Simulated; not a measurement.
## From HSE06 to G0W0: SnSe2 (P-3m1)

How far does one-shot GW move the HSE06 gap of SnSe2 (P-3m1)?

Main program and level: unnamed code; HSE06, then G0W0 on it, plane waves, PAW.

**What was measured.**

- Gap 1.21 ± 0.04 eV: quasiparticle gap from STS band edges on large flat area; scanning tunneling spectroscopy, log dI/dV edge fit; 77.6 K; bulk crystal (n-type SnSe2 region of partially converted crystal) (“Lateral heterostructures formed by thermally converting n-type SnSe2 to p-type SnSe”, 2018, arxiv:1804.01202).

- Gap 1 eV: indirect gap from optical absorption (approximate); optical absorption; bulk crystal (quoted in “Lateral heterostructures formed by thermally converting n-type SnSe2 to p-type SnSe”, 2018, arxiv:1804.01202).

- Gap 1.207 eV: direct band-edge excitonic transition; piezoreflectance; 300 K; bulk crystal (CVT-grown single crystal) (“Temperature Dependent Excitonic Transition Energy and Enhanced Electron-Phonon Coupling in Layered Ternary SnS2-xSex Semiconductors with Fully Tunable Stoichiometry”, 2021, pmc:8069899).

Report form: the programs' logs are mostly left out.

In doubt: masses and optical values from hybrid runs of this build are listed as unsure (step 3), which bears on the screening that GW takes from such a start.

**1. The starting structure**

Symmetry: P-3m1, No. 164, trigonal system. Conventional cell: a = 3.811 Å, b = 3.811 Å, c = 6.136 Å, α = 90.00°, β = 90.00°, γ = 120.00°. Nearest to Sn lie 6 Se at 2.72 Å. Se has 3 Sn at 2.72 Å nearest. Farther neighbours and most contacts between anions are not listed.

Geometry: measured cell, ions relaxed with PBE. The runs that relaxed it are not among those shown.

**2. HSE06 levels on the mesh and at the corners of the zone**

HSE06 mixes in a quarter of exact exchange at short range. Exchange couples all pairs of k points, which makes a full band path dear, so levels are read on the mesh and at chosen points.

This step: DFT, HSE06, plane waves, PAW; PAW set soft_1.

The input, input.yaml:

```yaml
crystal:
  lattice:
    - [3.811, 0.0, 0.0]
    - [-1.9055, 3.3004228138, 0.0]
    - [0.0, 0.0, 6.136]
  atoms:
    - { symbol: Sn, position: [0.0, 0.0, 0.0] }
    - { symbol: Se, position: [0.3333333333, 0.6666666667, 0.2614399677] }
    - { symbol: Se, position: [0.6666666667, 0.3333333333, 0.7385600323] }
kpoints:
  mp_grid: { grid: [6, 6, 2] }
  band_path:
    path:
      - [0.0, 0.0, 0.0]
      - [0.5, 0.0, 0.0]
      - [0.33333333, 0.33333333, 0.0]
      - [0.0, 0.0, 0.5]
      - [0.5, 0.0, 0.5]
      - [0.33333333, 0.33333333, 0.5]
      - [0.0833333333, 0.0833333333, 0.0]
      - [0.5, 0.0, 0.35]
    npoints: 1
hamiltonian:
  xc: hse06
  pseudopotentials: { kind: paw, paw: { folder: soft_1 } }
scf:
  occupations: { method: fixed }
  n_extra_bands: 5
output:
  eigenvalues: true
```

Started as:

```sh
dft run input.yaml --threads 3 --pin off --max-ram 92160MiB --backend cuda --events-out ev --progress --plain --runs-dir out --devices 1 --max-vram 13GiB
```

Elapsed: 21 s, on 1 × NVIDIA H100 80GB HBM3 (shared by 6 runs) with 3 threads of AMD EPYC 7R13 (Zen 3), shared host; peak memory 1.2 GiB.

This step gave:

```
gap                     : 1.166 eV
valence top at          : k = (0.083, 0.083, 0.000)
conduction bottom at    : k = (0.500, 0.000, 0.350)
least direct gap        : 1.870 eV
exact-exchange fraction : 0.25
```

The gap is indirect, with the least direct gap 0.70 eV higher.

**3. G0W0 on the 6×6×4 mesh**

G0W0 replaces the xc potential by the self-energy, built once from these orbitals. Only a window of levels is corrected, while the sums run over the empty bands that the input names. This step takes PAW set soft_1 files.

This step: G0W0 on HSE06, plane waves, PAW; PAW set soft_1.

input.yaml, the sections that differ from step 2:

```yaml
kpoints:
  mp_grid: { grid: [6, 6, 4] }
scf:
  occupations: { method: fixed }
gw:
  n_empty_bands: 230
  ecut_chi: 120
  qp_bands: [v2, c2]
  qp_kpoints: band_edges
  screening: { model: contour_deformation }
# crystal, hamiltonian: as in step 2
# output: removed
```

It took 67 s on 1 × NVIDIA H100 80GB HBM3 (shared by 6 runs) with 3 threads; peak memory 1.9 GiB; 86 s of CPU time.

Numbers from this step:

```yaml
bands_summed: 253
rpa_eps_infinity_on_this_mesh_eigenvalues: 7.189, 9.496, 9.496
plane_waves_in_the_screening_matrix: 245
q_points_in_the_mesh: 144
g0w0_gap_on_the_mesh: 1.486 eV
k_of_the_valence_top: 0, 0.1667, -0.25
k_of_the_conduction_bottom: 0, -0.5, -0.5
starting_gap_on_the_mesh: 1.302 eV
z_at_the_valence_top: 0.7656
z_at_the_conduction_bottom: 0.7884
least_direct_g0w0_gap_on_the_computed_points: 2.030 eV
```

The gap on the mesh goes from 1.30 eV to 1.49 eV, a correction of +0.18 eV. Between the two edge states, bare exchange in place of the xc potential would open the gap by 4.59 eV, and correlation takes back 4.40 eV. The start differs from the 1.17 eV found before because this mesh misses an edge.

Limits: finite bands, cutoff and mesh; no spin-orbit coupling. v1 is the top filled band, c1 the lowest empty one. The levels before and after the correction (eV, zero at the valence-band top of each column):

```
       conduction bottom  valence top
HSE06               1.30         0.00
 G0W0               1.49         0.00
```

```
                    level  occupation  energy (eV)
HSE06  (0 0.167 -0.25) v2           2       -0.422
HSE06  (0 0.167 -0.25) v1           2        0.000
HSE06  (0 0.167 -0.25) c1           0        3.236
HSE06  (0 0.167 -0.25) c2           0        4.656
HSE06    (0 -0.5 -0.5) v2           2       -0.975
HSE06    (0 -0.5 -0.5) v1           2       -0.795
HSE06    (0 -0.5 -0.5) c1           0        1.302
HSE06    (0 -0.5 -0.5) c2           0        4.844
 G0W0  (0 0.167 -0.25) v2           2       -0.429
 G0W0  (0 0.167 -0.25) v1           2        0.000
 G0W0  (0 0.167 -0.25) c1           0        3.436
 G0W0  (0 0.167 -0.25) c2           0        4.760
 G0W0    (0 -0.5 -0.5) v2           2       -0.973
 G0W0    (0 -0.5 -0.5) v1           2       -0.790
 G0W0    (0 -0.5 -0.5) c1           0        1.486
 G0W0    (0 -0.5 -0.5) c2           0        4.880
```

Mean over the mesh in bins of 0.25 1/Å. The static inverse dielectric function, diagonal by length of q+G:

```
length of q+G (Å⁻¹)  static inverse dielectric function, diagonal
               0.30                                         0.154
               0.54                                         0.204
               0.77                                         0.265
               0.98                                         0.330
               1.23                                         0.413
               1.49                                         0.494
               1.74                                         0.569
               2.00                                         0.636
               2.26                                         0.693
               2.51                                         0.739
               2.76                                         0.778
               3.01                                         0.811
               3.25                                         0.839
               3.50                                         0.864
               3.75                                         0.888
               4.00                                         0.908
               4.25                                         0.926
               4.50                                         0.941
               4.75                                         0.953
               5.00                                         0.963
               5.25                                         0.971
               5.50                                         0.977
```

How the two edges are built up, in eV (the quasiparticle level is the starting level plus Σx plus Σc less Vxc):

```
 run               edge  start      Σx     Σc     Vxc     Z    QP
G0W0        valence top   7.40  -17.54   1.39  -16.01  0.77  7.26
G0W0  conduction bottom   8.70  -11.04  -3.01  -14.11  0.79  8.75
```

For a hybrid start, Vxc holds its share of exact exchange.

**4. Summary of results**

| Item | Value |
| --- | --- |
| HSE06 gap | 1.17 eV, indirect |
| G0W0 gap on the mesh | 1.49 eV, from k = (0.000, 0.167, -0.250) to k = (0.000, -0.500, -0.500) |
| GW settings | 6×6×4 mesh, 230 empty bands, screening to 120 eV, PAW set soft_1 files |
| known limits | not at the basis limit; no spin-orbit coupling |

The starting gap on the GW mesh lies 0.14 eV above that of the first step, which used other files or more points, so the gap over the zone is lower by roughly that much. G0W0 changes the gap by +0.18 eV, from 1.30 eV to 1.49 eV on the mesh: the valence edge shifts by −0.13 eV and the conduction edge by +0.05 eV on the run's own scale. Z is 0.77 and 0.79 at the edges, as usual for well-defined quasiparticles. The GW step took 67 s, about 3.3 times the 21 s of the HSE06 step. Bands and cutoff are finite, so the gap is not at the basis limit. The miss can reach some tenths of an eV and take either sign; the mesh is an error of its own. Against experiment, by G0W0@HSE06: the gap of 1.49 eV lies +0.28 eV from the measured 1.21 ± 0.04 eV (electronic, 77.6 K, 2018); the gap of 1.49 eV lies +0.49 eV from the measured 1 eV (indirect, quoted 2018); the gap of 1.49 eV lies +0.28 eV from the measured 1.207 eV (exciton, 300 K, 2021). An exciton line or allowed optical edge lies below the quasiparticle gap by the binding energy; a forbidden edge can push the onset above it. The calculation has static nuclei and no excitons; a measured gap holds zero-point and thermal motion, which mostly lowers it. The many-body steps are scalar-relativistic: spin-orbit coupling is not in them.

[Paths, hosts, dates, memory and timing lines, banners, echoed tables and standing remarks are left out of the program output.]

[Logs are printed without paths, hosts, clocks, repeated set-up lines and the standing remarks that a program may print on its own settings, such as how far it seeks lower states.]

[Runs of the session that timed out or met a known fault of the program may be left out.]

[Cells called generated may have been cut or substituted from an entry of the Crystallography Open Database or the Materials Project.]

[Hosts, paths, dates, database ids (printed as entryN), source tags and the programs' standing remarks are cut or masked in the printed files.]
